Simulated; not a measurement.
# Bands by layer and vacuum level of bilayer T-MnCl2, part 4 of 4

Wanted: the bands by layer, the work function or ionisation potential, and valence spectra of bilayer T-MnCl2.

DFT, r2SCAN, plane-wave PAW, default files, scalar-relativistic.

So far, gap on the k-mesh (eV): step 2 (the crystal that the slab is cut from) 2.87.

## 6. Other settings

This step: DFT, r2SCAN, plane-wave PAW, default files, scalar-relativistic; changed: scf.algorithm = "direct_min", basis.ecutwfc = "18.4 Ry".

Other settings are tried.

Contents of input.yaml:

```yaml
crystal:
  lattice:
    - [3.6859999998, 0.0, 0.0]
    - [-1.8429999999, 3.1921696382, 0.0]
    - [0.0, 0.0, 23.735]
  atoms:
    - { symbol: Cl, position: [0.0, 0.0, 0.6813614288] }
    - { symbol: Mn, position: [0.3333333333, 0.6666666667, 0.6230921631], spin: 4.0 }
    - { symbol: Cl, position: [0.6666666667, 0.3333333333, 0.5650726178] }
    - { symbol: Cl, position: [0.3333333333, 0.6666666667, 0.4349273822] }
    - { symbol: Mn, position: [0.6666666667, 0.3333333333, 0.3769078369], spin: 4.0 }
    - { symbol: Cl, position: [0.0, 0.0, 0.3186385712] }
magnetization:
  spin_polarized: true
kpoints:
  mp_grid: { grid: [12, 12, 1] }
scf:
  occupations: { method: fermi_dirac, width: 0.02 }
  n_extra_bands: 9
  algorithm: direct_min
hamiltonian:
  xc: r2scan
  pseudopotentials: { kind: paw }
output:
  forces: true
  write_potential: true
  volumetric_format: []
  dos:
    projected: true
    de: 0.05
    e_range: [-30, 12]
    method: { smearing: { sigma: 0.12, scheme: gaussian } }
basis:
  ecutwfc: "18.4 Ry"
```

Run with:

```sh
$ dft run input.yaml --threads 4 --pin off --max-ram 12288MiB --backend cpu --events-out ev --progress --plain --runs-dir out
```

Numbers of over 12 decimals in the logs are rounded to 6 here.

Log:

```text
Warning: basis.ecutwfc = 250.344753 eV is below the records' recommended 500 eV, and the density's cutoff is lower with it unless basis.ecutrho_ratio is high enough to keep the records' density cutoff: compare with a run at a higher cutoff
[...]
Crystal: 6 atoms, lattice volume = 279.274 Å³
Basis set: ecut = 250.344753 eV, 2509 PW (Γ), exchange–correlation on 80×80×500 points (64 copies of the dense FFT grid, shifted against one another)
Bands: 38, of which v1, the nominal top of the filled ones, is band 29 counted from 1 (28 counted from 0)
Symmetry: 12 space group operations
[...]
k-points: 19 of 144
[...]
Starting moments: Σ|m| = 8 μB on 2 of 6 sites
[...]
SCF iter  11: F=-12149.205469 eV  HF=-12149.205469 eV  |F-HF|=5.24e-10  |Δ(HF+E_count)|=   9.18e-9  Δρ=8.88e-7 (↑5.23e-7 ↓8.88e-7)  dr2=1.58e-9  dr2_τ=6.22e-11  dr2_m=7.13e-10  M=10.000 μB ∫|m|=10.003 μB  ethr=1.27e-11  ⟨swp⟩=4.2  Hψ=4018  notcnv=0  defer=4
SCF 1 converged in 11 iterations: F = -12149.205469 eV  dr2 = 1.58e-9
  Residual-converged pass: ⟨swp⟩=5.3  Hψ=5210  notcnv=0  max |occ|·‖R‖ = 9.9e-9 eV (tolerance 1.0e-8 eV)  dr2=1.59e-9  dr2_τ=6.13e-11  dr2_m=7.10e-10  dr2_onsite=7.59e-10  max |Δocc| = 0.0e0
[...]
SCF converged after 11 iterations
Magnetization: 10.0000 μB (34.0000 up, 24.0000 down)
Absolute magnetization: 10.0031 μB (∫|ρ↑−ρ↓|, with the PAW one-centre terms)
[...]
Per-site moments (μB) at R_I (Å): [(0.100563, 1.046939), (4.476316, 1.045608), (0.100933, 1.045608), (0.100933, 1.045608), (4.476316, 1.045608), (0.100563, 1.046939)]
Free energy (F): -12149.205469 eV
[...]
Internal energy: -12149.205469 eV  (E = F + TS)
E sigma→0 (E₀):  -12149.205469 eV
Fermi energy:    0.014650 eV
[...]
--- Forces (eV/Å), atoms counted from 1 ---
  atom   1  Cl     0.00000000     0.00000000     0.08557612
  atom   2  Mn    -0.00000000     0.00000000     0.02582262
  atom   3  Cl     0.00000000    -0.00000000    -0.05900545
  atom   4  Cl     0.00000000     0.00000000     0.05900545
  atom   5  Mn     0.00000000    -0.00000000    -0.02582262
  atom   6  Cl     0.00000000    -0.00000000    -0.08557612
  max |Σ_I F_I| component: 1.85e-17 eV/Å
--- Band table (eV; the first three rows and the last of 38) ---
  k-point 0 ↑: bands = [... 25 lower, -3.3449, -3.3394, -3.3394, -3.1883, -3.1160, -1.4537, -1.4537, -1.4267, ... 5 higher]
  k-point 1 ↑: bands = [... 25 lower, -3.3031, -3.2709, -3.2375, -3.0580, -2.9634, -1.5950, -1.5679, -1.4905, ... 5 higher]
  k-point 2 ↑: bands = [... 25 lower, -3.3105, -3.1631, -3.1265, -2.9983, -2.8888, -1.8976, -1.8037, -1.5610, ... 5 higher]
  k-point 18 ↓: bands = [... 25 lower, 2.1416, 2.3415, 2.3480, 2.3527, 2.3527, 2.9654, 3.0252, 3.0252, ... 5 higher]
```

Wall time 17 s (4 threads of Intel Xeon 6975P-C (Granite Rapids), shared host); peak memory 0.95 GiB.

Residual by cycle:

cycle, log10 residual and a bar from the least value:
```
        1        0.1 ##############################
        2       -0.2 #############################
        3       -0.5 ############################
        4       -1.8 ########################
        5       -2.5 #####################
        6       -2.8 ####################
        7       -3.6 #################
        8       -4.5 ##############
        9       -6.1 #########
       10       -8.1 ##
       11       -8.8
```

The run finished with changed settings (scf.algorithm = "direct_min" and basis.ecutwfc = "18.4 Ry"); it serves as a test.

The two runs compared:

```tsv
quantity	this run	sound run	difference
free energy (eV)	-12149.21	-12151.74	2.53
energy at zero smearing (eV)	-12149.21	-12151.74	2.53
Fermi energy (eV)	0.014650	0.081945	-0.0673
absolute magnetization (μB)	10.003	10.002	0.00129
gap on the k-mesh (eV)	2.8854	2.8457	0.0397
share of occupied states in no projected shell (of the occupied states in the window)	0.0066	0.0064	2.0e-4
ionisation potential, upper face (eV)	6.9358	6.8447	0.0911
upper vacuum level less the lowest empty level (Kohn–Sham affinity) (eV)	4.0504	3.999	0.0514
ionisation potential, lower face (eV)	6.9358	6.8447	0.0911
```

The two runs differ clearly in the gap on the k-mesh: 2.89 eV against 2.85 eV.

## 7. What came out

| Property | Result |
| --- | --- |
| ionisation potential | 6.84 eV |
| electron affinity (Kohn–Sham) | 4.00 eV |

What this shows: The valence top of bilayer T-MnCl2 lies 6.84 eV below the vacuum and the lowest empty level 4.00 eV. At 21.2 eV the valence spectrum has its highest listed peaks within 10.8 eV at 0.3 eV (Cl 3p), 2.8 eV (Cl 3p) and 4.0 eV (Cl 3p). At 1486.7 eV the valence spectrum has its highest listed peaks within 13 eV at 0.3 eV (Cl 3p), 2.1 eV (Cl 3p), 2.8 eV (Cl 3p) and 4.0 eV (Cl 3p), and the deeper Cl 3s line at 15.2 eV is higher still. The shell named is the one with most of the intensity, cross sections included, not always the one with most states there. In the main run, from 1486.7 eV towards hard X-rays the Cl 3s share grows by 31 points, as its cross section falls more slowly with photon energy than those of the shells it gains on. The state is magnetic, reached from one typed start. The in-plane lattice is the parent's, not this functional's own, and band edges are sensitive to such strain. The metal moments are parallel here, while many such compounds order antiferromagnetically, which changes gaps and band edges. The affinity uses the Kohn–Sham gap, which is too small, so the true affinity is lower and the true ionisation potential usually higher.

[Logs are printed without paths, hosts, clocks, repeated set-up lines and the standing remarks that a program may print on its own settings, such as how far it seeks lower states.]

[Hosts, paths, dates, database ids (printed as entryN), source tags and the programs' standing remarks are cut or masked in the printed files.]

[Maps of the electrostatic potential energy from the program leave out the sawtooth potential of an applied field or a dipole correction, so their vacuum need not be flat; work functions include it.]
